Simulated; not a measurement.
# Calculated records

**Electron–phonon scattering in Pd (Fm-3m)**

Symmetry: Fm-3m, No. 225, cubic system. The conventional cell has a = 3.945 Å, b = 3.945 Å, c = 3.945 Å, α = 90.00°, β = 90.00°, γ = 90.00°. Pd has 12 Pd at 2.79 Å nearest.

- method: DFT PBE, scalar-relativistic, plane waves, PAW
- program: unnamed code
- settings of one run: cutoff 420 eV, 18×18×18 k-mesh, Methfessel-Paxton occupations, smearing width 0.2 eV, 24×24×24 scattering mesh, 6×6×6 q-mesh
- cost: 7 runs, 17 min in all on 4 threads of Arm Neoverse V2, shared host (the runs of this entry)
- notes: By the run’s own test, which takes the component that moves most, the resistivity at 300 K moves by 9 % between its two finest scattering meshes, so it is not converged. In the run quoted no mode is imaginary at the wavevectors of the 6×6×6 mesh; wavevectors off that mesh are interpolated. Only scattering by harmonic phonons counts; impurities, grain boundaries and thermal expansion are left out.
- run: PBE, q 6×6×6, k 18×18×18, scattering 24×24×24
- coupling constant λ: 0.360
- log mean phonon energy ħω_log: 12.1 meV
- states at the Fermi level: 1.38 states/eV/spin/cell
- resistivity at 300 K: 9.60 μΩ cm
- Drude plasma energy: 7.14 eV
- resistivity times mean free path: 4.24 × 10⁻¹⁶ Ω m²
- Hall coefficient at 300 K: -2.5 × 10⁻¹¹ m³/C
- change between its two finest scattering meshes: λ 6 %, resistivity at 300 K 9 %
- time of that run: 13 min

On the last rung that gave a resistivity at the base settings (q 6×6×6, k 18×18×18, scattering 24×24×24), Pd (Fm-3m) has λ = 0.36 and a phonon-limited resistivity of 9.60 μΩ cm at 300 K. The Sommerfeld coefficient follows from γ = (π²/3) k_B² N(E_F)(1 + λ) with both spins counted, 8.86 with the factor and 6.52 without (mJ/(mol K²), run with q 6×6×6, k 18×18×18, scattering 24×24×24).

[Hosts, paths, dates, database ids (printed as entryN), source tags and the programs' standing remarks are cut or masked in the printed files.]
